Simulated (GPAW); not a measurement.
## KTaO3: convergence and level of theory in optics

How far do the settings move the optical read-outs of KTaO3?

Program: GPAW 26.7.0. Level of theory: DFT, LDA, plane-wave PAW (GPAW data sets), scalar-relativistic, RPA, optical limit. Results are calculated unless marked as measured.

### Step 1. The starting structure

The structure is cubic, space group Pm-3m (No. 221). Conventional cell: a = 3.988 Å, b = 3.988 Å, c = 3.988 Å, α = 90.00°, β = 90.00°, γ = 90.00°. Ta has 6 O at 1.99 Å nearest. Nearest to K lie 12 O at 2.82 Å. Nearest to O lie 2 Ta at 1.99 Å and 4 K at 2.82 Å. Farther neighbours and most contacts between anions are not listed.

### Step 2. Ground state

The self-consistent density comes first; it also tells whether there is a gap, which decides the occupations and the need for a Drude term.

This step: DFT, LDA, plane-wave PAW (GPAW data sets), scalar-relativistic, ground state (GPAW 26.7.0).

The input, gs.py:

```python
from ase import Atoms
from ase.dft.bandgap import bandgap
from gpaw import GPAW, PW, FermiDirac

atoms = Atoms(['Ta', 'K', 'O', 'O', 'O'],
              cell=[[3.988300000000, 0.000000000000, 0.000000000000],
                    [0.000000000000, 3.988300000000, 0.000000000000],
                    [0.000000000000, 0.000000000000, 3.988300000000]],
              scaled_positions=[[0.000000000000, 0.000000000000, 0.000000000000],
                                [0.500000000000, 0.500000000000, 0.500000000000],
                                [0.000000000000, 0.000000000000, 0.500000000000],
                                [0.000000000000, 0.500000000000, 0.000000000000],
                                [0.500000000000, 0.000000000000, 0.000000000000]],
              pbc=[True, True, True])
atoms.calc = GPAW(mode=PW(500), xc='LDA', kpts={'size': (6, 6, 6), 'gamma': True},
                  occupations=FermiDirac(0.05), maxiter=150, txt='gs.txt')
print('energy (eV)', atoms.get_potential_energy())
print('Fermi level (eV)', atoms.calc.get_fermi_level())
print('valence electrons', atoms.calc.get_number_of_electrons())
print('gap (eV)', bandgap(atoms.calc, output=None)[0])
print('direct gap (eV)', bandgap(atoms.calc, direct=True, output=None)[0])
atoms.calc.write('gs.gpw')
```

Started as:

```
> OMP_NUM_THREADS=1 python gs.py
```

Numbers of over 12 decimals in the logs are rounded to 6 here.

What it wrote:

```text
__  _  _
 | _ |_)|_||  |
 |__||  | ||/\| - 26.7.0

Versions:
  Python: 3.12.14
  ASE:    3.29.0
  Numpy:  2.5.5
  Scipy:  1.18.1
  Libxc:  7.0.0

Input parameters:
  mode=PW(ecut=500.0),
  kpts=MonkhorstPack(size=(6, 6, 6), gamma=True),
  maxiter=150,
  occupations=Occupations(name='fermi-dirac', width=0.05, fixmagmom=False),
  xc=XC(name='LDA')

Diagonalizing LCAO Hamiltonian
Converting LCAO to pw mode
   .---------.
[...]
|         26 |        12.812 |     0.000 |
|         27 |        12.812 |     0.000 |

Gap: 2.038 eV
Transition (v -> c):
  (s=0, k=18, n=19, [0.50, 0.50, 0.33]) -> (s=0, k=0, n=20, [0.00, 0.00, 0.00])
Direct/indirect transitions are different
Direct gap: 2.678 eV
Transition at: (s=0, k=0, n=19, [0.00, 0.00, 0.00])

--- standard output ---
energy (eV) -42.906772
Fermi level (eV) 6.059230
valence electrons 40.0
gap (eV) 2.038053
direct gap (eV) 2.678357
[key lines of the parts left out:]
Converged in 9 steps
Free energy:     -42.906772
dipole moment: (-36.875608, -36.875608, -36.875608)  # |e|*Ang
```

The job ended after 15 s (1 thread of Arm Neoverse V2, shared host; peak memory 0.16 GiB).

Numbers from this step:

```
energy                 : -42.91 eV
Fermi energy           : 6.059 eV
gap on the k-mesh      : 2.038 eV
direct gap on the mesh : 2.678 eV
electrons              : 40
```

There is a gap, 2.04 eV on this mesh (points off the mesh can give less), so no carriers' term is needed.

### Step 3. Bands for the response

At the fixed density, many empty bands are solved on the mesh of the response, since the spectrum sums over them.

This step: DFT, LDA, plane-wave PAW (GPAW data sets), scalar-relativistic, bands at fixed density (GPAW 26.7.0).

The input, nscf.py:

```python
from ase.dft.bandgap import bandgap
from gpaw import GPAW, FermiDirac

calc = GPAW('gs.gpw').fixed_density(kpts={'size': (8, 8, 8), 'gamma': True}, nbands=49, convergence={'bands': 43},
                                    occupations=FermiDirac(0.001), txt='nscf.txt')
print('gap (eV)', bandgap(calc, output=None)[0])
print('direct gap (eV)', bandgap(calc, direct=True, output=None)[0])
print('top band over the Fermi level (eV)', min(calc.get_eigenvalues(kpt=k)[42] for k in range(len(calc.get_ibz_k_points()))) - calc.get_fermi_level())
calc.write('full.gpw', mode='all')
```

Started as:

```
> OMP_NUM_THREADS=1 python nscf.py
```

What it wrote:

```text
Diagonalizing LCAO Hamiltonian
Converting LCAO to pw mode
convergence criteria:
- Maximum integral of absolute [eigenst]ate change: 4e-08 eV^2 / valence electron
maximum number of iterations: 150

SCF iterations
|iter     |      energy | eigst |  dens |
|iter:   1||             | +3.03 |       |
|iter:   2||             | +1.85 |       |
|iter:   3||             | +0.78 |       |
[...]
|iter:  10||             | -6.70 |       |
|iter:  11||             | -7.40 |       |
|iter:  12||             | -7.91c|       |
SCF steps: 12
  __  _  _
 | _ |_)|_||  |
 |__||  | ||/\| - 26.7.0

Versions:
  Python: 3.12.14
  ASE:    3.29.0
  Numpy:  2.5.5
  Scipy:  1.18.1
  Libxc:  7.0.0

Input parameters:
  mode=PW(ecut=500.0),
  convergence={'bands': 43},
  gpts=array([21, 21, 21]),
  kpts=MonkhorstPack(size=(8, 8, 8), gamma=True),
  maxiter=150,
  nbands=49,
  occupations=Occupations(name='fermi-dirac', width=0.001, fixmagmom=False),
  parallel={},
  xc=XC(name='LDA')

--- standard output ---
gap (eV) 2.033581
direct gap (eV) 2.678357
top band over the Fermi level (eV) 21.692368
```

The job ended after 52 s (1 thread; peak memory 0.22 GiB).

Numbers from this step:

| Property | Result |
| --- | --- |
| gap on the k-mesh | 2.034 eV |

### Step 4. Dielectric function, RPA

Local fields let the induced charge screen the field inside the cell, which as a rule lowers ε, most along directions where the density is uneven.

This step: DFT, LDA, plane-wave PAW (GPAW data sets), scalar-relativistic, RPA, optical limit (GPAW 26.7.0).

The input, df.py:

```python
from gpaw.response.df import DielectricFunction

df = DielectricFunction('full.gpw', frequencies={'type': 'nonlinear', 'domega0': 0.03, 'omega2': 8},
                        ecut=30,
                        eta=0.15,
                        nbands=43,
                        txt='df.txt')
for direction in ['x']:
    df.get_dielectric_function(xc='RPA', direction=direction, filename=f'df_{direction}.csv')
```

Started as:

```
> OMP_NUM_THREADS=1 python df.py
```

What it wrote:

```text
Using integrator: PointIntegrator
NonLinearFrequencyDescriptor(from 0.000 to 92.916 eV, 534 points)
Nonperiodic BCs:  [False False False]
Using integrator: PointIntegrator
NonLinearFrequencyDescriptor(from 0.000 to 92.916 eV, 534 points)
Nonperiodic BCs:  [False False False]

Calculating chi0 body with:
    Ground state adapter containing:
    Number of spins: 1
    Number of kpoints: 512
    Number of irreducible kpoints: 35
    Number of completely occupied states: 20
    Number of partially occupied states: 20

    Linear response parametrization:
    q_c: [0.0, 0.0, 0.0]
[...]
Calculating chi0 optical extensions with:
    Ground state adapter containing:
    Number of spins: 1
    Number of kpoints: 512
    Number of irreducible kpoints: 35
    Number of completely occupied states: 20
    Number of partially occupied states: 20

    Linear response parametrization:
    Number of frequency points: 534
    Planewave cutoff: 30.0
    Number of bands: 43
    Number of planewaves: 27
    Broadening (eta): 0.15
Integrating chi0 head and wings.

Symmetries of q_c:
    Direct symmetries (Uq -> q): 48
    Indirect symmetries (TUq -> q): 0
In total 48 allowed symmetries.

35 groups of equivalent kpoints. 93.1640625% reduction.

Integral kind: spectral function wings
```

Wall time 12 s (1 thread); peak memory 0.27 GiB.

Read-outs, printed or worked out from the files:

- electronic dielectric constant ε∞, mean over x, y and z (by symmetry where fewer were run): 4.992
- main peak of Im epsilon, first axis: 5.021 eV

The Im ε, E ∥ x has structure finer than the step of the table below, so its rows give means over 0.5 eV, whole bins alone (the curve runs from 0 to 15.0 eV). Peaks (eV: height): 3.85: 6.06, 5.03: 6.69, 5.92: 6.10, 10.38: 4.65.

Values under the direct gap are tails of Lorentzian lines. The Im ε, E ∥ x by photon energy; means over each step:

```csv
photon energy (eV),"Im ε, E ∥ x"
0.5,0.0209
1.0,0.0463
1.5,0.0849
2.0,0.166
2.5,0.587
3.0,1.75
3.5,2.88
4.0,4.85
4.5,2.82
5.0,5.67
5.5,4.12
6.0,5.42
6.5,2.45
7.0,1.07
7.5,1.54
8.0,2.18
8.5,2.45
9.0,4.07
9.5,4.35
10.0,4.05
10.5,4.21
11.0,2.41
11.5,1.89
12.0,1.78
12.5,1.69
13.0,1.94
13.5,2.03
14.0,1.67
14.5,1.35
```

### Step 5. Long-range kernel, α = 0.5 with scissors of 1.5 eV

A model kernel that shifts strength to the edge, as excitons do.

This step: DFT, LDA, plane-wave PAW (GPAW data sets), scalar-relativistic, linear-response TDDFT with the long-range kernel, α = 0.5, optical limit (GPAW 26.7.0).

Changes to df.py since step 4:

```diff
@@ -6,4 +6,5 @@
                         nbands=43,
+                        eshift=1.5,
                         txt='df.txt')
 for direction in ['x']:
-    df.get_dielectric_function(xc='RPA', direction=direction, filename=f'df_{direction}.csv')
+    df.get_dielectric_function(xc='LR0.5', direction=direction, filename=f'df_{direction}.csv')
```

Started as:

```
> OMP_NUM_THREADS=1 python df.py
```

What it wrote:

```text
Using integrator: PointIntegrator
NonLinearFrequencyDescriptor(from 0.000 to 92.916 eV, 534 points)
Nonperiodic BCs:  [False False False]
Using integrator: PointIntegrator
NonLinearFrequencyDescriptor(from 0.000 to 92.916 eV, 534 points)
Nonperiodic BCs:  [False False False]

Calculating chi0 body with:
    Ground state adapter containing:
    Number of spins: 1
    Number of kpoints: 512
    Number of irreducible kpoints: 35
    Number of completely occupied states: 20
    Number of partially occupied states: 20

    Linear response parametrization:
    q_c: [0.0, 0.0, 0.0]
[...]
Calculating chi0 optical extensions with:
    Ground state adapter containing:
    Number of spins: 1
    Number of kpoints: 512
    Number of irreducible kpoints: 35
    Number of completely occupied states: 20
    Number of partially occupied states: 20

    Linear response parametrization:
    Number of frequency points: 534
    Planewave cutoff: 30.0
    Number of bands: 43
    Number of planewaves: 27
    Broadening (eta): 0.15
Integrating chi0 head and wings.

Symmetries of q_c:
    Direct symmetries (Uq -> q): 48
    Indirect symmetries (TUq -> q): 0
In total 48 allowed symmetries.

35 groups of equivalent kpoints. 93.1640625% reduction.

Integral kind: spectral function wings
```

The job ended after 12 s (1 thread; peak memory 0.27 GiB).

Read-outs, printed or worked out from the files:

* electronic dielectric constant ε∞, mean over x, y and z (by symmetry where fewer were run): 4.740
* main peak of Im epsilon, first axis: 5.255 eV

The runs together. Table of Im ε by photon energy; read off at these points:

```csv
photon energy (eV),base run,"long-range kernel, α = 0.5 with scissors of 1.5 eV"
0.000,0,0
0.250,0.0101,0.00558
0.500,0.0207,0.0113
0.750,0.0324,0.0173
1.000,0.0459,0.0237
1.250,0.0622,0.0307
1.500,0.0835,0.0386
1.750,0.113,0.0476
2.000,0.159,0.0583
2.250,0.246,0.0713
2.500,0.483,0.0877
2.750,1.29,0.109
3.000,1.99,0.138
3.250,1.55,0.182
3.500,2.38,0.252
3.750,5.59,0.392
3.850,6.06,0.495
4.000,5.21,0.793
4.250,2.63,2.16
4.500,2.50,3.17
4.750,4.36,2.51
5.000,6.61,4.35
5.250,4.62,8.85
5.500,3.52,6.15
5.750,5.29,3.18
5.918,6.10,3.10
6.000,5.77,3.57
6.250,4.14,6.50
6.441,2.55,8.16
6.500,2.20,7.95
6.750,1.46,4.85
7.000,0.966,4.13
7.250,1.05,6.14
7.500,1.57,5.47
7.750,1.81,3.63
8.000,2.11,2.01
8.250,2.64,1.42
8.500,2.12,1.01
8.750,3.29,1.18
9.000,4.06,1.83
9.250,4.54,2.08
9.284,4.58,2.02
9.500,4.37,2.57
9.750,4.12,3.04
10.000,3.88,2.60
10.250,4.38,4.15
10.376,4.65,4.84
10.500,4.44,4.66
10.750,3.14,4.98
11.000,2.39,4.45
11.250,1.91,4.15
11.500,1.92,3.88
11.750,1.81,4.28
12.000,1.71,3.95
12.250,1.88,2.66
12.500,1.62,2.14
12.750,1.70,1.74
13.000,1.98,1.81
13.250,2.06,1.70
13.500,2.01,1.66
13.750,2.04,1.79
14.000,1.65,1.59
14.250,1.37,1.68
14.500,1.36,1.96
14.750,1.34,1.99
```

ε∞ goes from 4.99 to 4.74 and the main peak goes from 5.02 to 5.26 eV, at about the same cost with the bands' step included (this step alone took 12 s, against 12 s). Kernel and scissors change together here, so their effects are mixed.

### Step 6. Broadening, 0.5 eV

The broadening is typed; it stands in for lifetimes and for the finite mesh, and it sets peak heights.

This step: DFT, LDA, plane-wave PAW (GPAW data sets), scalar-relativistic, RPA, optical limit (GPAW 26.7.0).

The input, df.py:

```python
from gpaw.response.df import DielectricFunction

df = DielectricFunction('full.gpw', frequencies={'type': 'nonlinear', 'domega0': 0.03, 'omega2': 8},
                        ecut=30,
                        eta=0.5,
                        nbands=43,
                        txt='df.txt')
for direction in ['x']:
    df.get_dielectric_function(xc='RPA', direction=direction, filename=f'df_{direction}.csv')
```

Started as:

```
> OMP_NUM_THREADS=1 python df.py
```

What it wrote:

```text
Using integrator: PointIntegrator
NonLinearFrequencyDescriptor(from 0.000 to 92.916 eV, 534 points)
Nonperiodic BCs:  [False False False]
Using integrator: PointIntegrator
NonLinearFrequencyDescriptor(from 0.000 to 92.916 eV, 534 points)
Nonperiodic BCs:  [False False False]

Calculating chi0 body with:
    Ground state adapter containing:
    Number of spins: 1
    Number of kpoints: 512
    Number of irreducible kpoints: 35
    Number of completely occupied states: 20
    Number of partially occupied states: 20

    Linear response parametrization:
    q_c: [0.0, 0.0, 0.0]
[...]
Calculating chi0 optical extensions with:
    Ground state adapter containing:
    Number of spins: 1
    Number of kpoints: 512
    Number of irreducible kpoints: 35
    Number of completely occupied states: 20
    Number of partially occupied states: 20

    Linear response parametrization:
    Number of frequency points: 534
    Planewave cutoff: 30.0
    Number of bands: 43
    Number of planewaves: 27
    Broadening (eta): 0.5
Integrating chi0 head and wings.

Symmetries of q_c:
    Direct symmetries (Uq -> q): 48
    Indirect symmetries (TUq -> q): 0
In total 48 allowed symmetries.

35 groups of equivalent kpoints. 93.1640625% reduction.

Integral kind: spectral function wings
```

Elapsed: 11 s, on 1 thread; peak memory 0.27 GiB.

Read-outs, printed or worked out from the files:

- electronic dielectric constant ε∞, mean over x, y and z (by symmetry where fewer were run): 4.962
- main peak of Im epsilon, first axis: 5.079 eV

The runs together. Im ε against photon energy; read off at these points:

```csv
photon energy (eV),base run,"broadening, 0.5 eV"
0.000,0,0
0.250,0.0101,0.0328
0.500,0.0207,0.0671
0.750,0.0324,0.105
1.000,0.0459,0.147
1.250,0.0622,0.198
1.500,0.0835,0.263
1.750,0.113,0.349
2.000,0.159,0.470
2.250,0.246,0.655
2.500,0.483,0.940
2.750,1.29,1.33
3.000,1.99,1.73
3.250,1.55,2.13
3.500,2.38,2.72
3.750,5.59,3.38
3.850,6.06,3.52
4.000,5.21,3.55
4.250,2.63,3.35
4.500,2.50,3.40
4.750,4.36,3.84
5.000,6.61,4.22
5.077,6.44,4.24
5.250,4.62,4.16
5.500,3.52,4.04
5.750,5.29,4.12
5.918,6.10,4.08
6.000,5.77,3.99
6.250,4.14,3.44
6.500,2.20,2.73
6.750,1.46,2.17
7.000,0.966,1.86
7.250,1.05,1.79
7.500,1.57,1.89
7.750,1.81,2.05
8.000,2.11,2.26
8.250,2.64,2.47
8.500,2.12,2.70
8.750,3.29,3.07
9.000,4.06,3.44
9.250,4.54,3.67
9.284,4.58,3.68
9.500,4.37,3.73
9.750,4.12,3.69
10.000,3.88,3.65
10.250,4.38,3.61
10.376,4.65,3.55
10.500,4.44,3.42
10.750,3.14,3.02
11.000,2.39,2.60
11.250,1.91,2.29
11.500,1.92,2.10
11.750,1.81,1.98
12.000,1.71,1.90
12.250,1.88,1.86
12.500,1.62,1.82
12.750,1.70,1.83
13.000,1.98,1.87
13.250,2.06,1.89
13.500,2.01,1.86
13.750,2.04,1.79
14.000,1.65,1.66
14.250,1.37,1.53
14.500,1.36,1.45
14.750,1.34,1.41
```

ε∞ goes from 4.99 to 4.96 and the main peak goes from 5.02 to 5.08 eV, at about the same cost with the bands' step included (this step alone took 11 s, against 12 s).

### Step 7. Bootstrap kernel with scissors of 1 eV

The bootstrap kernel takes its long-range strength from the dielectric function itself, with no typed parameter.

This step: DFT, LDA, plane-wave PAW (GPAW data sets), scalar-relativistic, linear-response TDDFT with the bootstrap kernel, optical limit (GPAW 26.7.0).

The input, df.py:

```python
from gpaw.response.df import DielectricFunction

df = DielectricFunction('full.gpw', frequencies={'type': 'nonlinear', 'domega0': 0.03, 'omega2': 8},
                        ecut=30,
                        eta=0.15,
                        nbands=43,
                        eshift=1,
                        txt='df.txt')
for direction in ['x']:
    df.get_dielectric_function(xc='Bootstrap', direction=direction, filename=f'df_{direction}.csv')
```

Started as:

```
> OMP_NUM_THREADS=1 python df.py
```

What it wrote:

```text
Using integrator: PointIntegrator
NonLinearFrequencyDescriptor(from 0.000 to 92.916 eV, 534 points)
Nonperiodic BCs:  [False False False]
Using integrator: PointIntegrator
NonLinearFrequencyDescriptor(from 0.000 to 92.916 eV, 534 points)
Nonperiodic BCs:  [False False False]

Calculating chi0 body with:
    Ground state adapter containing:
    Number of spins: 1
    Number of kpoints: 512
    Number of irreducible kpoints: 35
    Number of completely occupied states: 20
    Number of partially occupied states: 20

    Linear response parametrization:
    q_c: [0.0, 0.0, 0.0]
[...]
Calculating chi0 optical extensions with:
    Ground state adapter containing:
    Number of spins: 1
    Number of kpoints: 512
    Number of irreducible kpoints: 35
    Number of completely occupied states: 20
    Number of partially occupied states: 20

    Linear response parametrization:
    Number of frequency points: 534
    Planewave cutoff: 30.0
    Number of bands: 43
    Number of planewaves: 27
    Broadening (eta): 0.15
Integrating chi0 head and wings.

Symmetries of q_c:
    Direct symmetries (Uq -> q): 48
    Indirect symmetries (TUq -> q): 0
In total 48 allowed symmetries.

35 groups of equivalent kpoints. 93.1640625% reduction.

Integral kind: spectral function wings
```

Elapsed: 9.8 s, on 1 thread; peak memory 0.27 GiB.

Numbers from this step:

| Quantity | Value |
| --- | --- |
| electronic dielectric constant ε∞, mean over x, y and z (by symmetry where fewer were run) | 5.253 |
| main peak of Im epsilon, first axis | 4.719 eV |

(Part 1 of 2 ends here.)

[Machine, clock and banner lines and Python warnings are left out of the logs.]

[Logs are printed without paths, hosts, clocks, repeated set-up lines and the standing remarks that a program may print on its own settings, such as how far it seeks lower states.]

[Hosts, paths, dates, database ids (printed as entryN), source tags and the programs' standing remarks are cut or masked in the printed files.]
